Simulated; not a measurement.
## Magnetic state of hypothetical GdCd2N2 from several starts

A self-consistent run ends on one state, which hangs on the start. Several orders of hypothetical GdCd2N2 are therefore started and their energies compared.

Program: an electronic-structure code. Level of theory: PBEsol with U = 3.6 eV on Gd f; plane-wave spin-polarised DFT, collinear, default PAW files, relaxation of atoms and cell. Results are calculated unless marked as measured.

This is a report of a sequence of runs, with most program output left out.

### 1. Set-up

The structure is trigonal, space group P-3m1 (No. 164). Conventional cell: a = 4.341 Å, b = 4.341 Å, c = 7.239 Å, α = 90.00°, β = 90.00°, γ = 120.00°. Nearest to Gd lie 6 N at 3.17 Å. Nearest to Cd lie 4 N at 2.60 to 2.69 Å. Nearest to N lie 4 Cd at 2.60 to 2.69 Å and 3 Gd at 3.17 Å. invented: EuZn2Sb2 (P-3m1) with Cd for Zn, Gd for Eu, N for Sb. Farther neighbours and most contacts between anions are not listed.

As a file:

```cif
data_structure
_symmetry_space_group_name_H-M 'P-3m1'
_symmetry_Int_Tables_number 164
_cell_length_a 4.3406
_cell_length_b 4.3406
_cell_length_c 7.2387
_cell_angle_alpha 90.000
_cell_angle_beta 90.000
_cell_angle_gamma 120.000
_cell_volume 118.11
loop_
_atom_site_label
_atom_site_type_symbol
_atom_site_symmetry_multiplicity
_atom_site_Wyckoff_symbol
_atom_site_fract_x
_atom_site_fract_y
_atom_site_fract_z
_atom_site_occupancy
Gd1 Gd 1 a 0.00000 0.00000 0.00000 1
Cd1 Cd 2 d 0.66667 0.33333 0.36150 1
N1 N 2 d 0.66667 0.33333 0.73257 1
```

### 2. Coarse relaxation

Lattice and positions are set free, within the symmetry that the program keeps.

The input, input.yaml:

```yaml
crystal:
  lattice:
    - [4.340648, 0.0, 0.0]
    - [-2.170324, 3.759111, 0.0]
    - [0.0, 0.0, 7.238683]
  atoms:
    - { symbol: Gd, position: [0.0, 0.0, 0.0], spin: 7.0 }
    - { symbol: Cd, position: [0.66666667, 0.33333333, 0.36150299] }
    - { symbol: Cd, position: [0.33333333, 0.66666667, 0.63849701] }
    - { symbol: "N", position: [0.66666667, 0.33333333, 0.73257433] }
    - { symbol: "N", position: [0.33333333, 0.66666667, 0.26742567] }
magnetization:
  spin_polarized: true
kpoints:
  mp_grid: { grid: [6, 6, 4] }
hamiltonian:
  xc: pbesol
  hubbard: { sites: [{ species: Gd, l: f, u_eff: 3.6 }] }
scf:
  occupations: { method: fermi_dirac, width: 0.02 }
  lower_state_search: "off"
relax:
  adjacent_minimum: "off"
  f_tol: 0.05
  max_steps: 40
  cell: { stress_tol: 0.5 }
```

Started as:

```bash
$ dft run input.yaml --threads 2 --pin off --max-ram 5120MiB --backend cpu --events-out ev --progress --plain --runs-dir out
```

Elapsed: 66 s, on 2 threads of Arm Neoverse V2, shared host; peak memory 0.62 GiB; 2.1 min of CPU time.

Step by step:

| step | energy less that of the first step (eV) | largest force component (eV/Å) | pressure (GPa) | volume (Å³) |
| --- | --- | --- | --- | --- |
| 1 | 0.0000 | 0.6610 | -18.66 | 118.11 |
| 2 | -1.9947 | 0.9695 | -16.65 | 101.52 |
| 3 | -3.5852 | 1.3434 | -10.67 | 87.16 |
| 4 | -4.5569 | 1.1213 | -2.99 | 78.51 |
| 5 | -5.0465 | 0.5380 | 3.21 | 74.71 |
| 6 | -5.2653 | 0.3136 | 4.36 | 74.54 |
| 7 | -5.3447 | 0.2842 | 0.98 | 77.08 |
| 8 | -5.3537 | 0.0282 | 0.02 | 77.90 |
| 9* | -5.3418 | 0.0281 | -0.20 | 77.90 |

Relaxation steps marked * repeat the geometry before them on a plane-wave basis chosen anew for their cell, so energy and pressure can jump there.

The run keeps the 12 symmetry operations that it works with, so distortions that break them were not tested.

| cell as run | before | after | change |
| --- | --- | --- | --- |
| a (Å) | 4.341 | 3.493 | -19.5 % |
| b (Å) | 4.341 | 3.493 | -19.5 % |
| c (Å) | 7.239 | 7.371 | +1.8 % |
| volume (Å³/atom) | 23.62 | 15.58 | -34.0 % |

The atoms that moved most (Å, as changes of fractional coordinates times the final cell):

| atom | dx | dy | dz | length |
| --- | --- | --- | --- | --- |
| N4 | 0.000 | 0.000 | 0.645 | 0.645 |
| N5 | 0.000 | 0.000 | -0.645 | 0.645 |
| Cd2 | 0.000 | 0.000 | -0.123 | 0.123 |
| Cd3 | 0.000 | 0.000 | 0.123 | 0.123 |

Final coordinates:

```xyz
5
Lattice="3.4933 0.0000 0.0000 -1.7467 3.0253 0.0000 0.0000 0.0000 7.3709" Properties=species:S:1:pos:R:3 pbc="T T T"
Gd    0.0000    0.0000    0.0000
Cd    1.7467    1.0084    2.5417
Cd    0.0000    2.0169    4.8292
N     1.7467    1.0084    6.0452
N     0.0000    2.0169    1.3257
```

The relaxation ends with a largest force component of 0.028 eV/Å and a pressure of -0.20 GPa.

### 3. Relaxing the structure

This relaxation starts from the cell in which the run before ended, with a plane-wave basis chosen for that cell.

input.yaml, the sections that differ from step 2:

```yaml
crystal:
  lattice:
    - [3.49330271, 0.0, 0.0]
    - [-1.74665135, 3.02528889, 0.0]
    - [0.0, 0.0, 7.37088624]
  atoms:
    - { symbol: Gd, position: [0.0, 0.0, 0.0], spin: 7.0 }
    - { symbol: Cd, position: [0.66666667, 0.33333333, 0.34483119] }
    - { symbol: Cd, position: [0.33333333, 0.66666667, 0.65516881] }
    - { symbol: "N", position: [0.66666667, 0.33333333, 0.82014063] }
    - { symbol: "N", position: [0.33333333, 0.66666667, 0.17985937] }
kpoints:
  mp_grid: { grid: [10, 10, 4] }
relax:
  adjacent_minimum: "off"
  f_tol: 0.01
  max_steps: 60
  cell: {}
# magnetization, hamiltonian, scf: as in step 2
```

The job ended after 34 s (2 threads; peak memory 0.68 GiB; 67 s of CPU time).

Little changed from the start: no atom moved by 0.005 Å and no cell edge by 0.1 %.

### 4. Order 1, typed as ferro +

The first start has every moment pointing the same way.

input.yaml, the sections that differ from step 3:

```yaml
crystal:
  lattice:
    - [3.49058937, 0.0, 0.0]
    - [-1.74529468, 3.02293907, 0.0]
    - [0.0, 0.0, 7.37602275]
  atoms:
    - { symbol: Gd, position: [0.0, 0.0, 0.0], spin: 7.0 }
    - { symbol: Cd, position: [0.66666667, 0.33333333, 0.34457003] }
    - { symbol: Cd, position: [0.33333333, 0.66666667, 0.65542997] }
    - { symbol: "N", position: [0.66666667, 0.33333333, 0.82060955] }
    - { symbol: "N", position: [0.33333333, 0.66666667, 0.17939045] }
checkpoint:
  write: ground.run
  compress: false
  write_wavefunctions: false
  write_every: 100000
# magnetization, kpoints, hamiltonian, scf: as in step 3
# relax: removed
```

Run time: 11 s. Hardware: 2 threads; peak memory 0.59 GiB; 21 s of CPU time.

Site moment by atom:

| atom | site moment (μB) |
| --- | --- |
| Gd1 | 6.86 |
| Cd2 | 0.00 |
| Cd3 | 0.00 |
| N4 | -0.04 |
| N5 | -0.04 |

The run ends ferromagnetic, with moments up to 6.86 μB.

### 5. Start 2: antiferro q=(0,1/2,0) +−

Wavevectors q are in fractions of the reciprocal vectors of the first cell as typed.

Opposed moments come next; the k mesh has the same density, so that energies compare.

This order needs a doubled cell of 10 atoms.

input.yaml, the sections that differ from step 4:

```yaml
crystal:
  lattice:
    - [3.49058937, 0.0, 0.0]
    - [-3.49058936, 6.04587814, 0.0]
    - [0.0, 0.0, 7.37602275]
  atoms:
    - { symbol: Gd, position: [0.0, 0.0, 0.0], spin: 7.0 }
    - { symbol: Gd, position: [0.0, 0.5, 0.0], spin: -7.0 }
    - { symbol: Cd, position: [0.66666667, 0.166666665, 0.34457003] }
    - { symbol: Cd, position: [0.66666667, 0.666666665, 0.34457003] }
    - { symbol: Cd, position: [0.33333333, 0.333333335, 0.65542997] }
    - { symbol: Cd, position: [0.33333333, 0.833333335, 0.65542997] }
    - { symbol: "N", position: [0.66666667, 0.166666665, 0.82060955] }
    - { symbol: "N", position: [0.66666667, 0.666666665, 0.82060955] }
    - { symbol: "N", position: [0.33333333, 0.333333335, 0.17939045] }
    - { symbol: "N", position: [0.33333333, 0.833333335, 0.17939045] }
kpoints:
  mp_grid: { grid: [10, 5, 4] }
# magnetization, hamiltonian, scf, checkpoint: as in step 4
```

Run time: 34 s. Hardware: 2 threads; peak memory 1.5 GiB; 68 s of CPU time.

Site moment by atom:

| atom | site moment (μB) |
| --- | --- |
| Gd1 | 6.85 |
| Gd2 | -6.85 |
| Cd3 | 0.00 |
| Cd4 | 0.00 |
| Cd5 | 0.00 |
| Cd6 | 0.00 |
| N7 | -0.02 |
| N8 | 0.02 |
| N9 | 0.02 |
| N10 | -0.02 |

The run ends antiferromagnetic, with moments up to 6.85 μB, 0.569 meV an atom above the first run in free energy.

### 6. Ranking

Lowest of the starts tried; no proof of the ground state. Ranking, by row:

| typed order | final state | order kept | energy over the lowest (meV an atom) | energy (meV a magnetic atom) | largest moment (μB) | net moment (μB a cell) | atoms |
| --- | --- | --- | --- | --- | --- | --- | --- |
| ferro + | ferromagnetic | yes | 0 | 0 | 6.858 | 6.957 | 5 |
| antiferro q=(0,1/2,0) +- | antiferromagnetic | yes | 0.569 | 2.846 | 6.854 | 0 | 10 |

### 7. Results

```yaml
lowest_state_found: ferromagnetic (typed ferro +)
largest_site_moment_in_that_state: 6.86 μB
net_moment_a_cell_in_that_state: 6.96 μB
next_state: antiferromagnetic, 2.85 meV a magnetic atom higher
```

What this shows: Of the runs that finished, the ferromagnetic state from the start «ferro +» lies lowest, with moments up to 6.86 μB, 2.8 meV a magnetic atom below the next, an antiferromagnetic state. The moments on Gd change by no more than 1 % between the orders, so they keep their size. These are free energies at a smearing of 0.02 eV. Over both relaxations the volume changed by -34.1 %. The shortest Gd–Gd distance went from 4.34 to 3.49 Å.

What this leaves open: Only free energies at a smearing of 0.02 eV are compared; with states at the Fermi level the differences shift at zero width. Only the starts of this study were tried; further patterns, canted and longer-period orders are not in the ranking. The program's own search for lower states was off in the run that this rests on. The 4f shell is half filled, so it carries no orbital moment to first order.

[Logs and program files are shortened in this print: banners, set-up blocks, solver, clock and traceback lines can be left out without a mark of their own.]

[Logs are printed without paths, hosts, clocks, repeated set-up lines and the standing remarks that a program may print on its own settings, such as how far it seeks lower states.]

[Hosts, paths, dates, database ids (printed as entryN), source tags and the programs' standing remarks are cut or masked in the printed files.]

[Where a cell is said to come from a database of computed structures, the database is the Materials Project.]
